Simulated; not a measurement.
## The hydrogen on a lattice site H_O in SnO2 (P4_2/mnm) at charge −1

How does the lattice of SnO2 (P4_2/mnm) respond to H_O at charge −1, and which states lie at the filling edge? The model is a cell of 72 host atoms with 1 O taken out and 1 H put in.

Main program and level: unnamed code; plane-wave PAW DFT, r2SCAN; relaxation and single points of a defect supercell at fixed charge in a uniform background.

### Step 1. The starting structure

The cell holds 72 atoms: 24 Sn, 47 O and 1 H. Its edges and angles: a = 9.516 Å, b = 9.516 Å, c = 9.602 Å, α = 90.0°, β = 90.0°, γ = 90.0°. It derives from SnO2 (space group P4_2/mnm). Nearest the centre at fractional (0.403, 0.597, 0.500): H28 at 0.00 Å, Sn25 at 2.06 Å, Sn62 at 2.07 Å, Sn68 at 2.07 Å, O45 at 2.61 Å, O65 at 2.92 Å, O71 at 2.92 Å, O30 at 2.92 Å. The cell carries charge −1.

Known beforehand: the electronic dielectric constant, (4.60, 4.60, 4.91), and the static one, (13.48, 13.48, 10.42), from a response run on this crystal (DFPT, PBEsol) at that run's own cell.

The cell's shortest repeat is 9.5 Å.

### Step 2. Relaxation, r2SCAN

Each atom starts 0.05 Å or so off its site in a random direction: a symmetric start keeps its symmetry, and would miss off-centre moves and Jahn–Teller distortions. Forces are taken at one point at (¼, ¼, ¼). The cell holds 1 electron more than the neutral one, with a uniform background that keeps it neutral on the whole.

The input, qm1.relax/input.yaml:

```yaml
crystal:
  lattice:
    - [9.51550307, 0.0, 0.0]
    - [0.0, 9.51550307, 0.0]
    - [0.0, 0.0, 9.60204439]
  atoms:
    - { symbol: Sn, position: [0.25, 0.25, 0.16666667] }
    - { symbol: Sn, position: [0.0, 0.0, 0.0] }
    - { symbol: O, position: [0.09702862, 0.40297138, 0.16666667] }
    - { symbol: O, position: [0.40297138, 0.09702862, 0.16666667] }
    - { symbol: O, position: [0.15297138, 0.15297138, 0.0] }
    - { symbol: O, position: [0.34702862, 0.34702862, 0.0] }
    - { symbol: Sn, position: [0.25, 0.25, 0.5] }
    - { symbol: Sn, position: [0.0, 0.0, 0.33333333] }
    - { symbol: O, position: [0.09702862, 0.40297138, 0.5] }
    - { symbol: O, position: [0.40297138, 0.09702862, 0.5] }
    - { symbol: O, position: [0.15297138, 0.15297138, 0.33333333] }
    - { symbol: O, position: [0.34702862, 0.34702862, 0.33333333] }
    - { symbol: Sn, position: [0.25, 0.25, 0.83333333] }
    - { symbol: Sn, position: [0.0, 0.0, 0.66666667] }
    - { symbol: O, position: [0.09702862, 0.40297138, 0.83333333] }
    - { symbol: O, position: [0.40297138, 0.09702862, 0.83333333] }
    - { symbol: O, position: [0.15297138, 0.15297138, 0.66666667] }
    - { symbol: O, position: [0.34702862, 0.34702862, 0.66666667] }
    - { symbol: Sn, position: [0.25, 0.75, 0.16666667] }
    - { symbol: Sn, position: [0.0, 0.5, 0.0] }
    - { symbol: O, position: [0.09702862, 0.90297138, 0.16666667] }
    - { symbol: O, position: [0.40297138, 0.59702862, 0.16666667] }
    - { symbol: O, position: [0.15297138, 0.65297138, 0.0] }
    - { symbol: O, position: [0.34702862, 0.84702862, 0.0] }
    - { symbol: Sn, position: [0.25, 0.75, 0.5] }
    - { symbol: Sn, position: [0.0, 0.5, 0.33333333] }
    - { symbol: O, position: [0.09702862, 0.90297138, 0.5] }
    - { symbol: H, position: [0.40297138, 0.59702862, 0.5] }
    - { symbol: O, position: [0.15297138, 0.65297138, 0.33333333] }
    - { symbol: O, position: [0.34702862, 0.84702862, 0.33333333] }
    - { symbol: Sn, position: [0.25, 0.75, 0.83333333] }
    - { symbol: Sn, position: [0.0, 0.5, 0.66666667] }
    - { symbol: O, position: [0.09702862, 0.90297138, 0.83333333] }
    - { symbol: O, position: [0.40297138, 0.59702862, 0.83333333] }
    - { symbol: O, position: [0.15297138, 0.65297138, 0.66666667] }
    - { symbol: O, position: [0.34702862, 0.84702862, 0.66666667] }
    - { symbol: Sn, position: [0.75, 0.25, 0.16666667] }
    - { symbol: Sn, position: [0.5, 0.0, 0.0] }
    - { symbol: O, position: [0.59702862, 0.40297138, 0.16666667] }
    - { symbol: O, position: [0.90297138, 0.09702862, 0.16666667] }
    - { symbol: O, position: [0.65297138, 0.15297138, 0.0] }
    - { symbol: O, position: [0.84702862, 0.34702862, 0.0] }
    - { symbol: Sn, position: [0.75, 0.25, 0.5] }
    - { symbol: Sn, position: [0.5, 0.0, 0.33333333] }
    - { symbol: O, position: [0.59702862, 0.40297138, 0.5] }
    - { symbol: O, position: [0.90297138, 0.09702862, 0.5] }
    - { symbol: O, position: [0.65297138, 0.15297138, 0.33333333] }
    - { symbol: O, position: [0.84702862, 0.34702862, 0.33333333] }
    - { symbol: Sn, position: [0.75, 0.25, 0.83333333] }
    - { symbol: Sn, position: [0.5, 0.0, 0.66666667] }
    - { symbol: O, position: [0.59702862, 0.40297138, 0.83333333] }
    - { symbol: O, position: [0.90297138, 0.09702862, 0.83333333] }
    - { symbol: O, position: [0.65297138, 0.15297138, 0.66666667] }
    - { symbol: O, position: [0.84702862, 0.34702862, 0.66666667] }
    - { symbol: Sn, position: [0.75, 0.75, 0.16666667] }
    - { symbol: Sn, position: [0.5, 0.5, 0.0] }
    - { symbol: O, position: [0.59702862, 0.90297138, 0.16666667] }
    - { symbol: O, position: [0.90297138, 0.59702862, 0.16666667] }
    - { symbol: O, position: [0.65297138, 0.65297138, 0.0] }
    - { symbol: O, position: [0.84702862, 0.84702862, 0.0] }
    - { symbol: Sn, position: [0.75, 0.75, 0.5] }
    - { symbol: Sn, position: [0.5, 0.5, 0.33333333] }
    - { symbol: O, position: [0.59702862, 0.90297138, 0.5] }
    - { symbol: O, position: [0.90297138, 0.59702862, 0.5] }
    - { symbol: O, position: [0.65297138, 0.65297138, 0.33333333] }
    - { symbol: O, position: [0.84702862, 0.84702862, 0.33333333] }
    - { symbol: Sn, position: [0.75, 0.75, 0.83333333] }
    - { symbol: Sn, position: [0.5, 0.5, 0.66666667] }
    - { symbol: O, position: [0.59702862, 0.90297138, 0.83333333] }
    - { symbol: O, position: [0.90297138, 0.59702862, 0.83333333] }
    - { symbol: O, position: [0.65297138, 0.65297138, 0.66666667] }
    - { symbol: O, position: [0.84702862, 0.84702862, 0.66666667] }
  host:
    repeats: [2, 2, 3]
    atoms:
      - { symbol: Sn, position: [0.5, 0.5, 0.5] }
      - { symbol: Sn, position: [0.0, 0.0, 0.0] }
      - { symbol: O, position: [0.19405723, 0.80594277, 0.5] }
      - { symbol: O, position: [0.80594277, 0.19405723, 0.5] }
      - { symbol: O, position: [0.30594277, 0.30594277, 0.0] }
      - { symbol: O, position: [0.69405723, 0.69405723, 0.0] }
total_charge: -1
basis:
  ecutwfc: 500
  xc_grid: 2
hamiltonian:
  xc: r2scan
  pseudopotentials: { kind: paw, paw: { folder: soft_1 } }
kpoints:
  mp_grid: { grid: [1, 1, 1], shift: [0.25, 0.25, 0.25] }
scf:
  occupations: { method: fixed }
  max_iter: 100
output:
  forces: true
  charged_corrections:
    epsilon: [4.6, 4.6, 4.91]
    static_epsilon: [13.48, 13.48, 10.42]
    defect_position: [0.402971, 0.597029, 0.5]
relax:
  f_tol: 0.02
  max_steps: 80
  random_displacement: { amplitude: 0.05, seed: 3231 }
checkpoint:
  write: "../qm1.relax.run"
  compress: false
  write_wavefunctions: true
  write_every: 100000
```

Launch:

```bash
dft run input.yaml --threads 4 --pin off --max-ram 15073MiB --backend cpu --events-out ev --progress --plain --runs-dir out
```

Numbers of over 12 decimals in the logs are rounded to 6 here.

Log:

```text
[... repeated set-up lines and file paths are left out, and long positions are rounded to six places ...]
Engine: dft, aarch64-unknown-linux-gnu
Pseudopotentials: kind: paw
Pseudopotential: Sn, paw, valence charge 14, recommended cutoff 500 eV (meta_gga), soft_1/Sn.paw
Pseudopotential: O, paw, valence charge 6, recommended cutoff 500 eV (meta_gga), soft_1/O.paw
Pseudopotential: H, paw, valence charge 1, recommended cutoff 500 eV (meta_gga), soft_1/H.paw
Functional definition: r2SCAN
  parameter k0 = 0.174
  parameter k1 = 0.065
  parameter a1 = 4.9479
  exchange = r2scan_x(k0 = k0, k1 = k1, a1 = a1)
  correlation = r2scan_c
Crystal: 72 atoms, lattice volume = 869.415 Å³
Basis set: ecut = 500 eV, 22119 PW (Γ), exchange–correlation on 144×144×144 points (8 copies of the dense FFT grid, shifted against one another)
Bands: 382, of which v1, the nominal top of the filled ones, is band 310 counted from 1 (309 counted from 0)
Symmetry: 1 space group operations
k-points: 1
Non-local potential: Sn, projectors of the file, l = 0: 2, l = 1: 2, l = 2: 2, l = 3: 1
Non-local potential: O, projectors of the file, l = 0: 2, l = 1: 2, l = 2: 1
Non-local potential: H, projectors of the file, l = 0: 2, l = 1: 1
PAW form: soft (Blöchl's): semilocal exchange-correlation on the pseudo side does not see the compensation charge
PAW frozen core: Sn, regenerated for the run's functional (the file was generated under x = pbe(κ = 0.804, μ = 0.219515), c = pbe(β = 0.066725))
PAW frozen core: O, regenerated for the run's functional (the file was generated under x = pbe(κ = 0.804, μ = 0.219515), c = pbe(β = 0.066725))
PAW one-centre angular grid: Sn, 590 points (default); XC on 160 Gauss nodes
PAW one-centre angular grid: O, 302 points (default); XC on 160 Gauss nodes
PAW one-centre angular grid: H, 302 points (default); XC on 160 Gauss nodes
Initial density: superposition of atomic densities (chi_scale 0.1, normalization cell, long waves kept (reshape's long-wave potential 0.31 eV rms))
Initial wavefunctions: pseudopotential atomic-orbital guess
Functional: x = r2scan, c = r2scan; τ floored in thin density (d = 2e-4 eV/Å³)
SCF iter   1: F=—  HF=-171664.055400 eV  |F-HF|=—  |Δ(HF+E_count)|=         —  Δρ=7.93e-2  dr2=4.63e1  dr2_τ=5.87e0  ethr=3.10e-3  ⟨swp⟩=4.0  Hψ=1222  notcnv=0  defer=70
preconditioner: auto → Resta (q_TF=auto, 2.579 Å⁻¹)  ε∞=3.2  [insulator: Δε(μ)=0.084 eV  Ē_g=21.014 eV  n_scr=250 (ndim 8)  ℏωp=31.4 eV  f_vac=0.000  ε∞_Penn≈3.2]
SCF iter   2: F=—  HF=-171660.537628 eV  |F-HF|=—  |Δ(HF+E_count)|=    3.52e0  Δρ=3.95e-2  dr2=7.57e0  dr2_τ=7.06e-1  ethr=3.10e-3  ⟨swp⟩=2.0  Hψ=609  notcnv=0  defer=66
SCF iter   3: F=—  HF=-171662.019708 eV  |F-HF|=—  |Δ(HF+E_count)|=    1.48e0  Δρ=1.45e-2  dr2=1.78e0  dr2_τ=1.11e-1  ethr=1.22e-3  ⟨swp⟩=2.0  Hψ=461  notcnv=0  defer=70
SCF iter   4: F=—  HF=-171662.140982 eV  |F-HF|=—  |Δ(HF+E_count)|=   1.21e-1  Δρ=5.47e-3  dr2=3.94e-1  dr2_τ=2.71e-2  ethr=2.87e-4  ⟨swp⟩=3.0  Hψ=493  notcnv=0  defer=70
SCF iter   5: F=—  HF=-171662.102522 eV  |F-HF|=—  |Δ(HF+E_count)|=   3.85e-2  Δρ=1.72e-3  dr2=1.59e-2  dr2_τ=2.17e-3  ethr=6.36e-5  ⟨swp⟩=3.0  Hψ=684  notcnv=0  defer=70
SCF iter   6: F=—  HF=-171662.108479 eV  |F-HF|=—  |Δ(HF+E_count)|=   5.96e-3  Δρ=5.46e-4  dr2=1.68e-3  dr2_τ=2.38e-4  ethr=2.56e-6  ⟨swp⟩=3.0  Hψ=593  notcnv=0  defer=70
SCF iter   7: F=—  HF=-171662.110060 eV  |F-HF|=—  |Δ(HF+E_count)|=   1.58e-3  Δρ=2.21e-4  dr2=3.19e-4  dr2_τ=3.50e-5  ethr=2.72e-7  ⟨swp⟩=2.0  Hψ=628  notcnv=0  defer=70
SCF iter   8: F=—  HF=-171662.110116 eV  |F-HF|=—  |Δ(HF+E_count)|=   5.58e-5  Δρ=7.18e-5  dr2=3.54e-5  dr2_τ=4.57e-6  ethr=5.14e-8  ⟨swp⟩=2.0  Hψ=500  notcnv=0  defer=68
SCF iter   9: F=-171662.110116 eV  HF=-171662.110116 eV  |F-HF|=9.44e-8  |Δ(HF+E_count)|=   4.44e-7  Δρ=1.99e-5  dr2=2.79e-6  dr2_τ=3.27e-7  ethr=1.61e-9  ⟨swp⟩=4.0  Hψ=1149  notcnv=0
SCF 1 converged in 9 iterations: F = -171662.110116 eV  dr2 = 2.79e-6
  greatest PAW one-centre occupation: 0.996 electrons in one spin orbital (limit 2), on the Sn atom at site 30 (counted from 0), in its partial waves of l = 2
relax step   1: F+E_penalty+E_count = -171662.11011560 eV  Δ(F+E_penalty+E_count) = +0.000e0 eV  max|allowed force component| = 2.116e0 eV/Å  Δτ_max = 0.0000 Å  (9 SCF iters, dr2 threshold 1.00e-5 eV, accepted)
[... the SCF cycles and remarks between the steps are left out from here to the last step ...]
relax step   2: F+E_penalty+E_count = -171663.69246565 eV  Δ(F+E_penalty+E_count) = -1.582e0 eV  max|allowed force component| = 8.247e-1 eV/Å  Δτ_max = 0.1980 Å  (7 SCF iters, dr2 threshold 1.00e-4 eV, accepted)
relax step   3: F+E_penalty+E_count = -171664.02904892 eV  Δ(F+E_penalty+E_count) = -3.366e-1 eV  max|allowed force component| = 1.822e-1 eV/Å  Δτ_max = 0.1444 Å  (6 SCF iters, dr2 threshold 4.25e-5 eV, accepted)
relax step   4: F+E_penalty+E_count = -171664.03998203 eV  Δ(F+E_penalty+E_count) = -1.093e-2 eV  max|allowed force component| = 9.842e-2 eV/Å  Δτ_max = 0.0519 Å  (6 SCF iters, dr2 threshold 2.07e-6 eV, accepted)
relax step   5: F+E_penalty+E_count = -171664.04294986 eV  Δ(F+E_penalty+E_count) = -2.968e-3 eV  max|allowed force component| = 5.865e-2 eV/Å  Δτ_max = 0.0473 Å  (6 SCF iters, dr2 threshold 6.05e-7 eV, accepted)
relax step   6: F+E_penalty+E_count = -171664.04425626 eV  Δ(F+E_penalty+E_count) = -1.306e-3 eV  max|allowed force component| = 4.366e-2 eV/Å  Δτ_max = 0.0115 Å  (5 SCF iters, dr2 threshold 1.00e-6 eV, accepted)
relax step   7: F+E_penalty+E_count = -171664.04522346 eV  Δ(F+E_penalty+E_count) = -9.672e-4 eV  max|allowed force component| = 3.394e-2 eV/Å  Δτ_max = 0.0173 Å  (5 SCF iters, dr2 threshold 6.77e-7 eV, accepted)
relax step   8: F+E_penalty+E_count = -171664.04565981 eV  Δ(F+E_penalty+E_count) = -4.363e-4 eV  max|allowed force component| = 1.867e-2 eV/Å  Δτ_max = 0.0071 Å  (5 SCF iters, dr2 threshold 6.38e-7 eV, accepted)
iter 1 solved again at ethr=6.10e-11 eV; its pass at ethr=3.10e-3 eV (dr2=3.79e-7 eV) is discarded
SCF iter   1: F=—  HF=-171664.045660 eV  |F-HF|=—  |Δ(HF+E_count)|=         —  Δρ=6.99e-6  dr2=3.79e-7  dr2_τ=4.00e-8  ethr=6.10e-11  ⟨swp⟩=1.0  Hψ=955  notcnv=0  defer=66
SCF iter   2: F=-171664.045660 eV  HF=-171664.045660 eV  |F-HF|=4.48e-8  |Δ(HF+E_count)|=   3.52e-9  Δρ=3.14e-6  dr2=8.08e-8  dr2_τ=6.56e-9  ethr=1.61e-11  ⟨swp⟩=3.0  Hψ=1442  notcnv=0
SCF 9 converged in 2 iterations: F = -171664.045660 eV  dr2 = 8.08e-8
relax step   9: F+E_penalty+E_count = -171664.04565994 eV  Δ(F+E_penalty+E_count) = -1.291e-7 eV  max|allowed force component| = 1.880e-2 eV/Å  Δτ_max = 0.0000 Å  (2 SCF iters, accepted)
NSCF: frozen V_eff on 1 k-points
the band table was solved once a step of the walk had ended and its energy, with any forces and stress, was formed, with the checks that follow a solve (1642 applications of the Hamiltonian). They found nothing against the state; [...]
iter 1 solved again at ethr=1.30e-11 eV; its pass at ethr=3.10e-3 eV (dr2=8.08e-8 eV) is discarded
SCF iter   1: F=—  HF=-171664.045660 eV  |F-HF|=—  |Δ(HF+E_count)|=         —  Δρ=3.14e-6  dr2=8.07e-8  dr2_τ=6.58e-9  ethr=1.30e-11  ⟨swp⟩=1.0  Hψ=1062  notcnv=0
SCF iter   2: F=-171664.045660 eV  HF=-171664.045660 eV  |F-HF|=2.45e-8  |Δ(HF+E_count)|=   3.77e-8  Δρ=1.88e-6  dr2=2.86e-8  dr2_τ=1.37e-9  ethr=1.30e-11  ⟨swp⟩=3.0  Hψ=1006  notcnv=0
SCF 10 converged in 2 iterations: F = -171664.045660 eV  dr2 = 2.86e-8
NSCF: frozen V_eff on 1 k-points
the band table was solved once a step of the walk had ended and its energy, with any forces and stress, was formed, with the checks that follow a solve (1213 applications of the Hamiltonian). They found nothing against the state; [...]
SCF converged after 2 iterations
Free energy (F): -171664.045660 eV
Harris-Foulkes:  -171664.045660 eV  (|F-HF|=2.45e-8)
Internal energy: -171664.045660 eV  (E = F + TS)
E sigma→0 (E₀):  -171664.045660 eV
Fermi energy:    11.797780 eV
--- Per-component energies (eV) ---
  E_band       = -1944.121495
  E_kinetic    = 12125.755484
  E_local      = -38369.955379  (includes V_loc(G=0)·N_el)
  E_nonlocal   = 5927.441083
  E_hartree    = 17541.792857
  E_xc         = -6111.101464
  E_vxc        = -6847.718366  (∫ρ·V_xc dr)
  E_paw        = -113349.905559  (= ΣΔE_a)
  E_vpaw       = -10292.660257  (= ΣTr[D̂ρ^β])
  E_aug_tail   = 0.014474  (compensation charges beyond the density's cutoff)
  E_vtau       = 429.416251  (kinetic-family band-sum trace: ∫τ·v_τ [+ j·A + Jᵃ·Aᵃ] dr)
  E_ewald      = -49444.233630
  E_core_change = 16.146476  (= ΣΔE_core)
  E_smearing   = -0.000000  (= −TS)
  E_closure    = 0.000000  (closes the sum)
  E_deformation_potential = -17.580425  (in the stress; not in F)
  Σ components = -171664.045660   (vs F -171664.045660, Δ=0.00e0)
--- Forces (eV/Å), atoms counted from 1 ---
  atom   1  Sn     0.00225897    -0.00243225     0.00784387
  atom   2  Sn     0.00670066    -0.00463429    -0.00254169
  [... 22 atoms left out ...]
  atom  25  Sn    -0.00808879     0.01352606     0.00000029
  [... 2 atoms left out ...]
  atom  28  H      0.00201377    -0.01621478     0.00017704
  atom  29  O      0.00445829    -0.00749249    -0.00048322
  [... 5 atoms left out ...]
  atom  35  O      0.00062805    -0.00147400     0.00304171
  atom  36  O     -0.00043426     0.00235463     0.00411287
  [... 8 atoms left out ...]
  atom  45  O      0.00468175    -0.00461311     0.00352889
  [... 16 atoms left out ...]
  atom  62  Sn    -0.01537793     0.01358682    -0.01242541
  [... 2 atoms left out ...]
  atom  65  O      0.00830867     0.00157206    -0.00438542
  [... 2 atoms left out ...]
  atom  68  Sn    -0.00232576     0.01019473     0.00723058
  [... 2 atoms left out ...]
  atom  71  O      0.00256925    -0.00204981     0.00029977
  [... 1 atom left out ...]
  max |Σ_I F_I| component: 2.96e-4 eV/Å
--- Charged-cell corrections in eV (Makov–Payne, q = -1.000 e, ε = [13.480, 13.480, 10.420]) ---
  F (periodic)     = -171664.045660  (uncorrected; the corrections below are reported, never added to it)
  E_corr1          = +0.171879  (monopole, q²α_M/2ε̄L, of the cell on which ε is isotropic)
  F Makov-Payne    = -171663.873781  (F + E_corr1; no measured alignment; for a localised charge, not one spread in a band: unchecked)
  no potential alignment in this run, which stands beside a crystal: run the host's input off dft write-host-input, and read the two finished runs by dft place-levels (neither reads a slab, a wire or a sheet, whose cell leaves a vacuum)
--- Band table (eV) ---
  k-point 0: bands = ["-12.8387", "-12.7547", "-12.7491", "-12.6786", [... 374 left out ...] "20.7990", "20.8192", "20.9120", "20.9507"]
--- Relaxed structure (9 steps of the walk, 9 accepted, 0 SCFs on fresh bases) ---
  F+E_penalty+E_count = -171664.04565994 eV   max|allowed force component| = 1.880e-2 eV/Å
  atoms:
    - { symbol: Sn, position: [0.249649, 0.250455, 0.166027] }
    - { symbol: Sn, position: [0.002011, -0.001968, -0.000496] }
    [... 22 atoms left out ...]
    - { symbol: Sn, position: [0.244213, 0.755808, 0.499544] }
    [... 2 atoms left out ...]
    - { symbol: H, position: [0.404449, 0.596207, 0.500141] }
    - { symbol: O, position: [0.158005, 0.648910, 0.336046] }
    [... 5 atoms left out ...]
    - { symbol: O, position: [0.157549, 0.649242, 0.662609] }
    - { symbol: O, position: [0.351262, 0.841887, 0.663005] }
    [... 8 atoms left out ...]
    - { symbol: O, position: [0.594475, 0.405483, 0.499475] }
    [... 16 atoms left out ...]
    - { symbol: Sn, position: [0.504143, 0.496147, 0.328753] }
    [... 2 atoms left out ...]
    - { symbol: O, position: [0.649425, 0.653010, 0.334837] }
    [... 2 atoms left out ...]
    - { symbol: Sn, position: [0.503463, 0.496278, 0.669942] }
    [... 2 atoms left out ...]
    - { symbol: O, position: [0.648011, 0.654005, 0.663544] }
    [... 1 atom left out ...]
```

Run time: 3.3 min. Hardware: 4 threads of Arm Neoverse V2, shared host; peak memory 2.7 GiB.

Step by step:

| step | energy less that of the first step (eV) | largest force component (eV/Å) |
| --- | --- | --- |
| 1 | 0.0000 | 2.1162 |
| 2 | -1.5824 | 0.8247 |
| 3 | -1.9189 | 0.1822 |
| 4 | -1.9299 | 0.0984 |
| 5 | -1.9328 | 0.0586 |
| 6 | -1.9341 | 0.0437 |
| 7 | -1.9351 | 0.0339 |
| 8 | -1.9355 | 0.0187 |
| 9 | -1.9355 | 0.0188 |

The atoms that moved most (Å, from the sites as typed, ahead of the random displacement, the mean shift of all atoms taken out):

| atom | dx | dy | dz | length |
| --- | --- | --- | --- | --- |
| Sn25 | -0.057 | 0.057 | 0.001 | 0.080 |
| O36 | 0.039 | -0.048 | -0.030 | 0.068 |
| O29 | 0.046 | -0.037 | 0.031 | 0.067 |
| O30 | 0.035 | -0.044 | 0.035 | 0.066 |
| Sn62 | 0.038 | -0.035 | -0.039 | 0.065 |
| O35 | 0.042 | -0.034 | -0.034 | 0.064 |
| Sn68 | 0.031 | -0.034 | 0.036 | 0.059 |
| O12 | -0.012 | 0.050 | 0.025 | 0.058 |

The largest force component ends at 0.0188 eV/Å, within the tolerance of 0.02 eV/Å. The energy fell by 1.94 eV, counted from the randomly displaced start.

Neighbours of H28 at the end:

| atom | distance (Å) |
| --- | --- |
| Sn68 | 2.110 |
| Sn62 | 2.125 |
| Sn25 | 2.152 |
| O45 | 2.562 |
| O71 | 2.852 |
| O36 | 2.858 |
| O12 | 2.864 |
| O35 | 2.865 |
| O30 | 2.866 |
| O29 | 2.869 |
| O65 | 2.871 |
| O18 | 2.872 |

(Part 1 of 2 ends here.)

[Logs are printed without paths, hosts, clocks, repeated set-up lines and the standing remarks that a program may print on its own settings, such as how far it seeks lower states.]

[Hosts, paths, dates, database ids (printed as entryN), source tags and the programs' standing remarks are cut or masked in the printed files.]

[A defect's name tells the site on which it was built; relaxed atoms can leave that site.]

[For some hosts the program warned that the k-mesh of the response run may be too coarse for force constants and the static dielectric constant; such warnings are not shown here.]
